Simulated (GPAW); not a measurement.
# A GW run on MoSe2 (P6_3/mmc) in GPAW, with inputs changed

Aim: change inputs of a GW run on MoSe2 (P6_3/mmc) and see what moves.

Method: PBE and many-body steps on it, plane waves, in GPAW 26.7.0.

The database entry behind the starting cell has ideal inner coordinates that were not refined, so it need not match the best structure at ambient conditions.

### Step 1. Starting point

It takes space group P6_3/mmc (No. 194, hexagonal). Conventional cell: a = 3.288 Å, b = 3.288 Å, c = 12.900 Å, α = 90.00°, β = 90.00°, γ = 120.00°. Nearest to Mo lie 6 Se at 2.49 Å. Se has 3 Mo at 2.49 Å nearest. Farther neighbours and most contacts between anions are not listed.

Structure file:

```xyz
6
Lattice="3.2880 0.0000 0.0000 -1.6440 2.8475 0.0000 0.0000 0.0000 12.9000" Properties=species:S:1:pos:R:3 pbc="T T T"
Mo    0.0000    1.8983    3.2250
Mo    1.6440    0.9492    9.6750
Se    0.0000    1.8983    8.0625
Se    1.6440    0.9492    1.6125
Se    0.0000    1.8983   11.2875
Se    1.6440    0.9492    4.8375
```

The cell and positions come from the Crystallography Open Database and are kept as given unless a step says otherwise.

### Step 2. Base

This step: GPAW 26.7.0; G0W0 on PBE, plane waves, PAW.

Now the one-shot GW correction: screening in the RPA, then the self-energy of the levels asked for.

The input, run.py:

```python
import json
import numpy as np
from gpaw.mpi import world
from gpaw.response.g0w0 import G0W0

gw = G0W0('full.gpw',
    filename='gw',
    kpts=[0, 4],
    bands=(24, 28),
    ecut=60,
    nbands=127,
    integrate_gamma='WS',
    ppa=True)
gw.calculate()
res = {mode: {k: v for k, v in r.items() if k != 'sigma_eskwn'}
       for mode, r in gw.all_results.items()}

if world.rank == 0:
    with open('result.json', 'w') as f:
        json.dump(res, f, default=lambda x: x.tolist())
```

Command:

```console
> mpirun -n 4 gpaw python run.py
```

Numbers of over 12 decimals in the logs are rounded to 6 here.

The program printed:

```text
Using integrator: PointIntegrator
FrequencyGridDescriptor(from 0.000+0.000j to 0.000+27.211j eV, 2 points)
Nonperiodic BCs:  [False False False]
Using integrator: PointIntegrator
FrequencyGridDescriptor(from 0.000+0.000j to 0.000+27.211j eV, 2 points)
Nonperiodic BCs:  [False False False]
  ___  _ _ _
 |   || | | |
 | | || | | |
 |__ ||_____|
 |___|

BZ k-points: Symmetries present (total): 12

  [... matrices ...]
36 k-points: 6 x 6 x 1 Monkhorst-Pack grid + [1/12,1/12,0.000000]
7 k-points in the irreducible part of the Brillouin zone
       k-points in crystal coordinates                weights
   0:     0.00000000    0.00000000    0.00000000          1/36
   1:     0.16666667    0.00000000    0.00000000          6/36
   2:     0.33333333   -0.16666667    0.00000000          6/36
   3:     0.33333333    0.00000000    0.00000000          6/36
   4:     0.33333333    0.33333333    0.00000000          2/36
   5:     0.50000000    0.33333333    0.00000000         12/36
   6:     0.50000000    0.50000000    0.00000000          3/36

Distributing spins, k-points and bands (1 x 2 x 4) over 4 processes
Number of blocks: 1

Quasi particle states:
k-points (IBZ indices): [0, 4]
Band range: (24, 28)
  [... matrices ...]
Computational parameters:
Plane wave cut-off: 60 eV
Number of bands: 127
Coulomb cutoff: None
Broadening: 0.1 eV

fxc modes: GW
Kernel: RPA
Using Godby-Needs plasmon-pole approximation:
  Fitting energy: i*E0, E0 = 1.000 Hartree
Summing all q:

Calculating screened Coulomb potential
No Coulomb truncation
FrequencyGridDescriptor(from 0.000+0.000j to 0.000+27.211j eV, 2 points)
Removing empty qpoint cache files...

Calculating chi0 body with:
    Ground state adapter containing:
    Number of spins: 1
    Number of kpoints: 36
    Number of irreducible kpoints: 7
    Number of completely occupied states: 26
    Number of partially occupied states: 26
    Occupied states memory: 8.2265625 M / cpu

    Linear response parametrization:
    q_c: [1.3877787807814457e-17, 1.3877787807814457e-17, 0.0]
    Number of frequency points: 2
    Planewave cutoff: 60.0
    Number of bands: 127
    Number of planewaves: 125
    Broadening (eta): 1e-06
    comm.size: 4
    kncomm.size: 4
    blockcomm.size: 1

    Memory estimate of potentially large arrays:
        chi0_wGG: 0.476837 M / cpu
Integrating chi0 body.

Symmetries of q_c:
    Direct symmetries (Uq -> q): 12
    Indirect symmetries (TUq -> q): 0
In total 12 allowed symmetries.

  [... matrices ...]
7 groups of equivalent kpoints. 80.555556% reduction.

Integral kind: response function
Integrating chi0 head and wings.

Symmetries of q_c:
    Direct symmetries (Uq -> q): 12
    Indirect symmetries (TUq -> q): 0
In total 12 allowed symmetries.

  [... matrices ...]
7 groups of equivalent kpoints. 80.555556% reduction.

Integral kind: response function wings

Calculating chi0 body with:
    Ground state adapter containing:
    Number of spins: 1
    Number of kpoints: 36
    Number of irreducible kpoints: 7
    Number of completely occupied states: 26
    Number of partially occupied states: 26
[... the further q-points ...]

Results:
f:      Occupation numbers
eps:     KS-eigenvalues [eV]
vxc:     KS vxc [eV]
exx:     Exact exchange [eV]
sigma:   Self-energies [eV]
dsigma:  Self-energy derivatives
Z:       Renormalization factors
qp:      QP-energies [eV]

k-point 0 (0): (0.000, 0.000, 0.000)                GW
band       f     eps     vxc     exx   sigma  dsigma       Z      qp
                                                                   GW
  24   1.000   7.571 -15.830 -17.943   2.167  -0.253   0.798   7.614
  25   1.000   8.447 -19.227 -19.626   1.239  -0.275   0.784   9.105
  26   0.000  10.848 -18.266 -13.870  -3.138  -0.262   0.792  11.845
  27   0.000  10.848 -18.266 -13.870  -3.138  -0.262   0.792  11.845

k-point 1 (4): (0.333, 0.333, 0.000)                GW
band       f     eps     vxc     exx   sigma  dsigma       Z      qp
                                                                   GW
  24   1.000   7.784 -18.453 -18.791   1.137  -0.279   0.782   8.409
  25   1.000   7.955 -19.052 -19.298   1.126  -0.280   0.781   8.643
  26   0.000   9.315 -20.344 -16.059  -2.745  -0.283   0.779  10.515
  27   0.000   9.315 -20.344 -16.059  -2.745  -0.283   0.779  10.515
```

Run time: 51 s. Hardware: 4 MPI ranks of Arm Neoverse V1, shared host; peak memory 1.7 GiB.

This step gave:

| Quantity | Value |
| --- | --- |
| G0W0 gap on the points computed | 1.410 eV |
| least direct G0W0 gap on the computed points | 1.872 eV |
| Z at the valence top | 0.7844 |
| Z at the conduction bottom | 0.7791 |
| starting gap on the mesh | 0.8685 eV |
| k of the valence top | 0, 0, 0 |
| k of the conduction bottom | 0.3333, 0.3333, 0 |

The gap on the mesh goes from 0.87 eV to 1.41 eV, a correction of +0.54 eV.

### Step 3. Fit frequency of the plasmon pole

Changes to run.py since step 2:

```diff
@@ -9,6 +9,7 @@
     bands=(24, 28),
-    ecut=60,
-    nbands=127,
+    ecut=80,
+    nbands=196,
     integrate_gamma='WS',
-    ppa=True)
+    ppa=True,
+    E0=50.0)
 gw.calculate()
```

Command:

```console
> mpirun -n 4 gpaw python run.py
```

The program printed:

```text
Using integrator: PointIntegrator
FrequencyGridDescriptor(from 0.000+0.000j to 0.000+50.000j eV, 2 points)
Nonperiodic BCs:  [False False False]
Using integrator: PointIntegrator
FrequencyGridDescriptor(from 0.000+0.000j to 0.000+50.000j eV, 2 points)
Nonperiodic BCs:  [False False False]
  ___  _ _ _
 |   || | | |
 | | || | | |
 |__ ||_____|
 |___|

BZ k-points: Symmetries present (total): 12

  [... matrices ...]
36 k-points: 6 x 6 x 1 Monkhorst-Pack grid + [1/12,1/12,0.000000]
7 k-points in the irreducible part of the Brillouin zone
       k-points in crystal coordinates                weights
   0:     0.00000000    0.00000000    0.00000000          1/36
   1:     0.16666667    0.00000000    0.00000000          6/36
   2:     0.33333333   -0.16666667    0.00000000          6/36
   3:     0.33333333    0.00000000    0.00000000          6/36
   4:     0.33333333    0.33333333    0.00000000          2/36
   5:     0.50000000    0.33333333    0.00000000         12/36
   6:     0.50000000    0.50000000    0.00000000          3/36

Distributing spins, k-points and bands (1 x 2 x 4) over 4 processes
Number of blocks: 1

Quasi particle states:
k-points (IBZ indices): [0, 4]
Band range: (24, 28)
  [... matrices ...]
Computational parameters:
Plane wave cut-off: 80 eV
Number of bands: 196
Coulomb cutoff: None
Broadening: 0.1 eV

fxc modes: GW
Kernel: RPA
Using Godby-Needs plasmon-pole approximation:
  Fitting energy: i*E0, E0 = 1.837 Hartree
Summing all q:

Calculating screened Coulomb potential
No Coulomb truncation
FrequencyGridDescriptor(from 0.000+0.000j to 0.000+50.000j eV, 2 points)
Removing empty qpoint cache files...

Calculating chi0 body with:
    Ground state adapter containing:
    Number of spins: 1
    Number of kpoints: 36
    Number of irreducible kpoints: 7
[...]
q_c: [1.3877787807814457e-17, 1.3877787807814457e-17, 0.0]
    Number of frequency points: 2
    Planewave cutoff: 80.0
    Number of bands: 196
    Number of planewaves: 217
    Broadening (eta): 1e-06
    comm.size: 4
    kncomm.size: 4
    blockcomm.size: 1

    Memory estimate of potentially large arrays:
        chi0_wGG: 1.437042 M / cpu
Integrating chi0 body.

Symmetries of q_c:
    Direct symmetries (Uq -> q): 12
    Indirect symmetries (TUq -> q): 0
In total 12 allowed symmetries.

  [... matrices ...]
7 groups of equivalent kpoints. 80.555556% reduction.

Integral kind: response function
Integrating chi0 head and wings.

Symmetries of q_c:
    Direct symmetries (Uq -> q): 12
    Indirect symmetries (TUq -> q): 0
In total 12 allowed symmetries.

  [... matrices ...]
7 groups of equivalent kpoints. 80.555556% reduction.

Integral kind: response function wings

Calculating chi0 body with:
    Ground state adapter containing:
    Number of spins: 1
    Number of kpoints: 36
    Number of irreducible kpoints: 7
    Number of completely occupied states: 26
    Number of partially occupied states: 26
[... the further q-points ...]

Results:
f:      Occupation numbers
eps:     KS-eigenvalues [eV]
vxc:     KS vxc [eV]
exx:     Exact exchange [eV]
sigma:   Self-energies [eV]
dsigma:  Self-energy derivatives
Z:       Renormalization factors
qp:      QP-energies [eV]

k-point 0 (0): (0.000, 0.000, 0.000)                GW
band       f     eps     vxc     exx   sigma  dsigma       Z      qp
                                                                   GW
  24   1.000   7.571 -15.830 -17.943   1.845  -0.242   0.805   7.355
  25   1.000   8.447 -19.227 -19.626   0.977  -0.259   0.794   8.905
  26   0.000  10.848 -18.266 -13.870  -3.418  -0.247   0.802  11.632
[...]
k-point 1 (4): (0.333, 0.333, 0.000)                GW
band       f     eps     vxc     exx   sigma  dsigma       Z      qp
                                                                   GW
[...]
26   0.000   9.315 -20.344 -16.059  -2.974  -0.265   0.790  10.352
  27   0.000   9.315 -20.344 -16.059  -2.974  -0.265   0.790  10.352
```

The job ended after 90 s (4 MPI ranks; peak memory 1.8 GiB; 6 min of CPU time).

This step gave:

| Property | Result |
| --- | --- |
| G0W0 gap on the points computed | 1.446 eV |
| least direct G0W0 gap on the computed points | 1.900 eV |
| Z at the valence top | 0.7940 |
| Z at the conduction bottom | 0.7905 |
| starting gap on the mesh | 0.8685 eV |
| k of the valence top | 0, 0, 0 |
| k of the conduction bottom | 0.3333, 0.3333, 0 |

Against G0W0 in GPAW (6×6×1 mesh, 127 bands, screening to 60 eV, Godby-Needs plasmon pole), the gap moves by +0.037 eV.

### Step 4. No empty band in the sums

Changes to run.py since step 3:

```diff
@@ -10,6 +10,5 @@
     ecut=80,
-    nbands=196,
+    nbands=26,
     integrate_gamma='WS',
-    ppa=True,
-    E0=50.0)
+    ppa=True)
 gw.calculate()
```

Command:

```console
> mpirun -n 4 gpaw python run.py
```

The program printed:

```text
Using integrator: PointIntegrator
FrequencyGridDescriptor(from 0.000+0.000j to 0.000+27.211j eV, 2 points)
Nonperiodic BCs:  [False False False]
Using integrator: PointIntegrator
FrequencyGridDescriptor(from 0.000+0.000j to 0.000+27.211j eV, 2 points)
Nonperiodic BCs:  [False False False]
  ___  _ _ _
 |   || | | |
 | | || | | |
 |__ ||_____|
 |___|

BZ k-points: Symmetries present (total): 12

  [... matrices ...]
36 k-points: 6 x 6 x 1 Monkhorst-Pack grid + [1/12,1/12,0.000000]
7 k-points in the irreducible part of the Brillouin zone
       k-points in crystal coordinates                weights
   0:     0.00000000    0.00000000    0.00000000          1/36
   1:     0.16666667    0.00000000    0.00000000          6/36
   2:     0.33333333   -0.16666667    0.00000000          6/36
   3:     0.33333333    0.00000000    0.00000000          6/36
   4:     0.33333333    0.33333333    0.00000000          2/36
   5:     0.50000000    0.33333333    0.00000000         12/36
   6:     0.50000000    0.50000000    0.00000000          3/36

Distributing spins, k-points and bands (1 x 2 x 4) over 4 processes
Number of blocks: 1

Quasi particle states:
k-points (IBZ indices): [0, 4]
Band range: (24, 28)
  [... matrices ...]
Computational parameters:
Plane wave cut-off: 80 eV
Number of bands: 26
Coulomb cutoff: None
Broadening: 0.1 eV

fxc modes: GW
Kernel: RPA
Using Godby-Needs plasmon-pole approximation:
  Fitting energy: i*E0, E0 = 1.000 Hartree
Summing all q:

Calculating screened Coulomb potential
No Coulomb truncation
FrequencyGridDescriptor(from 0.000+0.000j to 0.000+27.211j eV, 2 points)
Removing empty qpoint cache files...

Calculating chi0 body with:
    Ground state adapter containing:
    Number of spins: 1
    Number of kpoints: 36
    Number of irreducible kpoints: 7
[...]
q_c: [1.3877787807814457e-17, 1.3877787807814457e-17, 0.0]
    Number of frequency points: 2
    Planewave cutoff: 80.0
    Number of bands: 26
    Number of planewaves: 217
    Broadening (eta): 1e-06
    comm.size: 4
    kncomm.size: 4
    blockcomm.size: 1

    Memory estimate of potentially large arrays:
        chi0_wGG: 1.437042 M / cpu
Integrating chi0 body.

Symmetries of q_c:
    Direct symmetries (Uq -> q): 12
    Indirect symmetries (TUq -> q): 0
In total 12 allowed symmetries.

  [... matrices ...]
7 groups of equivalent kpoints. 80.555556% reduction.

Integral kind: response function
Integrating chi0 head and wings.

Symmetries of q_c:
    Direct symmetries (Uq -> q): 12
    Indirect symmetries (TUq -> q): 0
In total 12 allowed symmetries.

  [... matrices ...]
7 groups of equivalent kpoints. 80.555556% reduction.

Integral kind: response function wings

Calculating chi0 body with:
    Ground state adapter containing:
    Number of spins: 1
    Number of kpoints: 36
    Number of irreducible kpoints: 7
    Number of completely occupied states: 26
    Number of partially occupied states: 26
[... the further q-points ...]

Results:
f:      Occupation numbers
eps:     KS-eigenvalues [eV]
vxc:     KS vxc [eV]
exx:     Exact exchange [eV]
sigma:   Self-energies [eV]
dsigma:  Self-energy derivatives
Z:       Renormalization factors
qp:      QP-energies [eV]

k-point 0 (0): (0.000, 0.000, 0.000)                GW
band       f     eps     vxc     exx   sigma  dsigma       Z      qp
                                                                   GW
  24   1.000   7.571 -15.830 -17.943     nan     nan     nan     nan
  25   1.000   8.447 -19.227 -19.626     nan     nan     nan     nan
  26   0.000  10.848 -18.266 -13.870     nan     nan     nan     nan
[...]
k-point 1 (4): (0.333, 0.333, 0.000)                GW
band       f     eps     vxc     exx   sigma  dsigma       Z      qp
                                                                   GW
[...]
26   0.000   9.315 -20.344 -16.059     nan     nan     nan     nan
  27   0.000   9.315 -20.344 -16.059     nan     nan     nan     nan
```

Elapsed: 14 s, on 4 MPI ranks; peak memory 1.7 GiB; 54 s of CPU time.

The run ended normally, though the input holds a fault or crude settings.

The fault put into this input: no empty band in the sums.

### Step 5. The runs together

Times are wall times on 4 MPI ranks of Arm Neoverse V1, shared host, good to a factor of about two.

| run | mesh | bands | screening cutoff (eV) | DFT gap (eV) | gap on the mesh (eV) | direct (eV) | time |
| --- | --- | --- | --- | --- | --- | --- | --- |
| base | 6×6×1 | 127 | 60 | 0.869 | 1.410 | 1.872 | 51 s |
| fit frequency of the plasmon pole | 6×6×1 | 196 | 80 | 0.869 | 1.446 | 1.900 | 90 s |

### Step 6. What came out

| Property | Result |
| --- | --- |
| base | 1.410 eV |
| fit frequency of the plasmon pole | 1.446 eV |
| known limits | not at the basis limit; no spin-orbit coupling; coarse k mesh |

What this shows: Fit frequency of the plasmon pole: +0.037 eV against base (keys changed: ecut_chi, nbands and E0; the shift is their joint effect). Bands and cutoff are finite, so the gap is not at the basis limit. The miss can reach some tenths of an eV and take either sign; the mesh is an error of its own. These stock PAW sets were not made for GW; the filled d or f shell of Se lies in the frozen core, which bears on start and correction. In the G0W0 runs levels were corrected at 2 k points alone, so a gap called «on the mesh» is the least over those, and an edge elsewhere would be missed. The 6×6×1 mesh is coarse for this cell, which bears on the long-range parts of exchange and screening. The many-body steps are scalar-relativistic: spin-orbit coupling is not in them.

[Paths, hosts, dates, memory and timing lines, banners, echoed tables and standing remarks are left out of the program output.]

[Logs are printed without paths, hosts, clocks, repeated set-up lines and the standing remarks that a program may print on its own settings, such as how far it seeks lower states.]

[Runs of the session that timed out or met a known fault of the program may be left out.]

[Hosts, paths, dates, database ids (printed as entryN), source tags and the programs' standing remarks are cut or masked in the printed files.]
